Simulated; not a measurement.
**Charge state 0 of V_O in MgO (Fm-3m)**

Wanted: the geometry of V_O at charge 0 in MgO (Fm-3m), and the states that it brings. We take a cell of 216 host atoms with 1 O taken out.

Method: plane-wave PAW DFT, PBEsol and PBE0; relaxation and single points of a defect supercell.

This is a report of a sequence of runs, with most program output left out.

## (1) Set-up

The cell holds 215 atoms: 108 Mg and 107 O. Its edges and angles: a = 12.606 Å, b = 12.606 Å, c = 12.606 Å, α = 90.0°, β = 90.0°, γ = 90.0°. It derives from MgO (space group Fm-3m). Nearest the centre at fractional (0.500, 0.500, 0.500): Mg107 at 2.10 Å, Mg108 at 2.10 Å, Mg106 at 2.10 Å, Mg115 at 2.10 Å, Mg177 at 2.10 Å, Mg130 at 2.10 Å, O110 at 2.97 Å, O111 at 2.97 Å.

The host's dielectric constants go in as inputs: 3.23 for the electrons alone, 10.09 with the ions, computed on the host (DFPT, PBEsol).

The cell's shortest repeat is 12.6 Å.

## (2) Relaxation, PBEsol

Random displacements of about 0.05 Å break the site symmetry at the start, so that the relaxation can reach a distorted minimum if there is one. Forces are taken at one point at (¼, ¼, ¼).

The input, q0.relax/input.yaml:

```yaml
crystal:
  lattice:
    - [4.20184348, 0.0, 0.0]
    - [0.0, 4.20184348, 0.0]
    - [0.0, 0.0, 4.20184348]
  atoms:
    - { symbol: Mg, position: [0.0, 0.0, 0.0] }
    - { symbol: Mg, position: [0.0, 0.5, 0.5] }
    - { symbol: Mg, position: [0.5, 0.0, 0.5] }
    - { symbol: Mg, position: [0.5, 0.5, 0.0] }
    - { symbol: O, position: [0.0, 0.0, 0.5] }
    - { symbol: O, position: [0.0, 0.5, 0.0] }
    - { symbol: O, position: [0.5, 0.0, 0.0] }
    - { symbol: O, position: [0.5, 0.5, 0.5] }
  supercell: [3, 3, 3]
  defects: [{ vacancy: 111 }]
basis:
  ecutwfc: 420
  xc_grid: 2
hamiltonian:
  xc: pbesol
kpoints:
  mp_grid: { grid: [1, 1, 1], shift: [0.25, 0.25, 0.25] }
scf:
  occupations: { method: fixed }
  max_iter: 100
output:
  forces: true
  charged_corrections:
    epsilon: 3.23
    static_epsilon: 10.09
    defect_position: [0.5, 0.5, 0.5]
relax:
  f_tol: 0.02
  max_steps: 60
  random_displacement: { amplitude: 0.05, seed: 11 }
checkpoint:
  write: "../q0.relax.run"
  compress: false
  write_wavefunctions: true
  write_every: 100000
```

On the command line:

```bash
> dft run input.yaml --threads 10 --pin off --max-ram 65945MiB --backend cuda --events-out ev --progress --plain --runs-dir out
```

Elapsed: 12 s, on 1 × NVIDIA H100 80GB HBM3 with 10 threads of AMD EPYC 7R13 (Zen 3), shared host; peak memory 3.5 GiB.

Relaxation path:

| step | energy less that of the first step (eV) | largest force component (eV/Å) |
| --- | --- | --- |
| 1 | 0.0000 | 1.0823 |
| 2 | -1.9949 | 0.5794 |
| 3 | -3.0972 | 0.0139 |
| 4 | -3.0972 | 0.0138 |

The atoms that moved most (Å, from the sites as typed, ahead of the random displacement, the mean shift of all atoms taken out):

| atom | dx | dy | dz | length |
| --- | --- | --- | --- | --- |
| Mg107 | -0.001 | -0.014 | -0.001 | 0.014 |
| Mg130 | 0.000 | 0.014 | 0.001 | 0.014 |
| Mg115 | -0.001 | 0.000 | 0.014 | 0.014 |
| Mg106 | -0.014 | 0.000 | 0.000 | 0.014 |
| Mg177 | 0.014 | 0.000 | 0.000 | 0.014 |
| Mg108 | 0.000 | 0.000 | -0.013 | 0.013 |
| O132 | -0.007 | 0.007 | 0.000 | 0.010 |
| O111 | 0.000 | -0.007 | -0.007 | 0.010 |

The largest force component ends at 0.0138 eV/Å, within the tolerance of 0.02 eV/Å. The energy fell by 3.10 eV, counted from the randomly displaced start.

Neighbours of the ideal centre at the end:

| atom | distance (Å) |
| --- | --- |
| Mg177 | 2.111 |
| Mg130 | 2.112 |
| Mg108 | 2.114 |
| Mg115 | 2.115 |
| Mg106 | 2.118 |
| Mg107 | 2.119 |
| O204 | 2.975 |
| O142 | 2.977 |
| O181 | 2.977 |
| O189 | 2.978 |
| O134 | 2.978 |
| O180 | 2.980 |
| O132 | 2.981 |
| O118 | 2.982 |
| O117 | 2.982 |
| O110 | 2.982 |

## (3) Single point on the relaxed structure

Defect states can disperse in a cell of this size, so the energy is taken again at a 2×2×2 shifted mesh, on the relaxed structure. This run also reports how far each state near the gap is spread.

The sampling is now a 2×2×2 shifted mesh.

The input, q0.semi/input.yaml:

```yaml
crystal:
  checkpoint: "../q0.relax.run"
  host: checkpoint
basis:
  ecutwfc: 420
  xc_grid: 2
hamiltonian:
  xc: pbesol
kpoints:
  mp_grid: { grid: [2, 2, 2], shift: [0.5, 0.5, 0.5] }
scf:
  occupations: { method: fixed }
  max_iter: 100
output:
  forces: true
  charged_corrections:
    epsilon: 3.23
    static_epsilon: 10.09
    defect_position: [0.5, 0.5, 0.5]
  eigenvalues: true
  eigenstates: { localisation: true }
  populations: true
checkpoint:
  read: "../q0.relax.run"
  write: "../q0.semi.run"
  compress: false
  write_wavefunctions: false
  write_every: 100000
```

It took 23 s on 1 × NVIDIA H100 80GB HBM3 with 10 threads; peak memory 6.3 GiB; 2.6 min of CPU time.

Under PBEsol at a 2×2×2 shifted mesh the largest force component on this structure is 0.01 eV/Å.

From eigenstates.tsv, first k-point; energies on the run's zero. The participation number counts the atoms that a state is spread over, of 215; bands count from 0.

| spin | band | energy (eV) | occupation | participation | largest share on | share |
| --- | --- | --- | --- | --- | --- | --- |
| both | 855 | 7.847 | 2.00 | 95.7 | O150 | 0.02 |
| both | 856 | 7.847 | 2.00 | 96.1 | O54 | 0.02 |
| both | 857 | 7.857 | 2.00 | 104.2 | O96 | 0.01 |
| both | 858 | 8.004 | 2.00 | 117.1 | O166 | 0.01 |
| both | 859 | 8.004 | 2.00 | 117.0 | O30 | 0.01 |
| both | 860 | 10.626 | 2.00 | 13.0 | Mg108 | 0.11 |
| both | 861 | 13.298 | 0.00 | 211.6 | O7 | 0.01 |
| both | 862 | 14.049 | 0.00 | 136.9 | Mg106 | 0.02 |
| both | 863 | 14.050 | 0.00 | 137.2 | Mg108 | 0.03 |
| both | 864 | 14.318 | 0.00 | 159.3 | O8 | 0.01 |
| both | 865 | 14.538 | 0.00 | 38.1 | Mg107 | 0.05 |

Under PBEsol at the first k-point of a 2×2×2 shifted mesh, the highest filled state is spread over 13 of 215 atoms, and the lowest empty one, 2.67 eV above it, is spread over 212 of 215 atoms.

Valence electrons by atom (Löwdin), nearest atoms first, with the excess over far atoms of the same element, which can also hold differences between inequivalent host sites (the log counts sites from 0):

| atom | distance from the centre (Å) | electrons | excess |
| --- | --- | --- | --- |
| Mg177 | 2.11 | 8.617 | 0.145 |
| Mg130 | 2.11 | 8.618 | 0.145 |
| Mg108 | 2.11 | 8.618 | 0.146 |
| Mg115 | 2.12 | 8.617 | 0.145 |
| Mg106 | 2.12 | 8.618 | 0.145 |
| Mg107 | 2.12 | 8.617 | 0.145 |
| O204 | 2.98 | 7.383 | 0.006 |
| O142 | 2.98 | 7.383 | 0.006 |

## (4) Relaxing the atoms, PBE0

A change of functional changes the forces, most of all where a carrier localises, so the structure is relaxed again under PBE0.

The sampling is now the zone centre alone.

The input, q0.hrelax/input.yaml:

```yaml
crystal:
  checkpoint: "../q0.relax.run"
  host: checkpoint
basis:
  ecutwfc: 420
  xc_grid: 2
hamiltonian:
  xc: pbe0
kpoints:
  mp_grid: { grid: [1, 1, 1] }
scf:
  occupations: { method: fixed }
  max_iter: 100
output:
  forces: true
  charged_corrections:
    epsilon: 3.23
    static_epsilon: 10.09
    defect_position: [0.5, 0.5, 0.5]
relax:
  f_tol: 0.02
  max_steps: 40
  escape_saddle: false
checkpoint:
  read: "../q0.relax.run"
  write: "../q0.hrelax.run"
  compress: false
  write_wavefunctions: true
  write_every: 100000
```

It took 27 s on 1 × NVIDIA H100 80GB HBM3 with 10 threads; peak memory 4.2 GiB.

Hardly anything moved in the relaxation; the energy changed by under 0.2 meV an atom.

The largest force component ends at 0.0140 eV/Å, within the tolerance of 0.02 eV/Å. The energy fell by 0.00 eV.

Neighbours of the ideal centre at the end:

| atom | distance (Å) |
| --- | --- |
| Mg177 | 2.113 |
| Mg130 | 2.113 |
| Mg108 | 2.116 |
| Mg115 | 2.117 |
| Mg106 | 2.120 |
| Mg107 | 2.121 |
| O204 | 2.975 |
| O142 | 2.977 |
| O189 | 2.978 |
| O181 | 2.978 |
| O134 | 2.978 |
| O180 | 2.980 |
| O132 | 2.981 |
| O117 | 2.982 |
| O118 | 2.982 |
| O110 | 2.983 |

## (5) Single point on the relaxed structure

This run also reports how far each state near the gap is spread.

The input, q0.hyb/input.yaml:

```yaml
crystal:
  checkpoint: "../q0.hrelax.run"
  host: checkpoint
basis:
  ecutwfc: 420
  xc_grid: 2
hamiltonian:
  xc: pbe0
kpoints:
  mp_grid: { grid: [1, 1, 1] }
scf:
  occupations: { method: fixed }
  max_iter: 100
output:
  forces: true
  charged_corrections:
    epsilon: 3.23
    static_epsilon: 10.09
    defect_position: [0.5, 0.5, 0.5]
  eigenvalues: true
  eigenstates: { localisation: true }
  populations: true
checkpoint:
  read: "../q0.hrelax.run"
  write: "../q0.hyb.run"
  compress: false
  write_wavefunctions: false
  write_every: 100000
```

Elapsed: 19 s, on 1 × NVIDIA H100 80GB HBM3 with 10 threads; peak memory 3.8 GiB.

Under PBE0 at the zone centre alone, the highest filled state is spread over 12 of 215 atoms, and the lowest empty one, 4.21 eV above it, is spread over 212 of 215 atoms.

## (6) Single point on the relaxed structure

The energy is taken again at one point at (¼, ¼, ¼), on the same structure.

The sampling is now one point at (¼, ¼, ¼).

The input, q0.hybq/input.yaml:

```yaml
crystal:
  checkpoint: "../q0.hrelax.run"
  host: checkpoint
basis:
  ecutwfc: 420
  xc_grid: 2
hamiltonian:
  xc: pbe0
kpoints:
  mp_grid: { grid: [1, 1, 1], shift: [0.25, 0.25, 0.25] }
scf:
  occupations: { method: fixed }
  max_iter: 100
output:
  forces: true
  charged_corrections:
    epsilon: 3.23
    static_epsilon: 10.09
    defect_position: [0.5, 0.5, 0.5]
  eigenvalues: true
checkpoint:
  read: "../q0.hrelax.run"
  write: "../q0.hybq.run"
  compress: false
  write_wavefunctions: false
  write_every: 100000
```

Wall time 62 s (1 × NVIDIA H100 80GB HBM3 with 10 threads); peak memory 8.6 GiB.

Under PBE0 at one point at (¼, ¼, ¼) the largest force component on this structure is 0.02 eV/Å. Filled and empty levels lie 4.57 eV apart.

## (7) Outcome

| Quantity | Value |
| --- | --- |
| charge | 0 |
| total moment | none, the run has no spin polarisation |
| energy gained in the first finished relaxation of this state as set up | 3.10 eV, from the randomly displaced start |
| largest displacement from the ideal sites (PBE0) | 0.02 Å, counted against the far atoms |
| atoms nearest to the centre (PBE0) | Mg 2.11, Mg 2.11, Mg 2.12, Mg 2.12, Mg 2.12, Mg 2.12 Å |
| highest filled state at the first k-point (PBEsol, 2×2×2 shifted mesh) | spread over 13 of 215 atoms |
| lowest empty state at the first k-point (PBEsol, 2×2×2 shifted mesh) | 2.67 eV above it, spread over 212 of 215 atoms |
| highest filled state at the first k-point (PBE0, zone centre alone) | spread over 12 of 215 atoms |
| lowest empty state at the first k-point (PBE0, zone centre alone) | 4.21 eV above it, spread over 212 of 215 atoms |

In words: At charge 0 the cell relaxes by 3.10 eV from its start (a figure that depends in part on that start) in its first finished relaxation; after the last one (PBE0) atoms stand up to 0.02 Å from the ideal sites; at the first k-point (PBEsol, 2×2×2 shifted mesh) the highest filled state is spread over 13 of 215 atoms and the lowest empty one lies 2.67 eV above it. place-levels (PBE0) holds charge 0 at 0 μB, and puts (+1/0) at 4.16 eV above the valence top, with a gap of 7.28 eV. The energy fell by 3.097 eV from the randomly displaced start; against the sites as typed, Mg107 ends farthest off, by 0.01 Å, once the mean shift is taken out. What this leaves open (PBE0 results): no wide search over starts, one cell size, no temperature.

[Logs are printed without paths, hosts, clocks, repeated set-up lines and the standing remarks that a program may print on its own settings, such as how far it seeks lower states.]

[Hosts, paths, dates, database ids (printed as entryN), source tags and the programs' standing remarks are cut or masked in the printed files.]

[A defect's name tells the site on which it was built; relaxed atoms can leave that site.]

[For some hosts the program warned that the k-mesh of the response run may be too coarse for force constants and the static dielectric constant; such warnings are not shown here.]
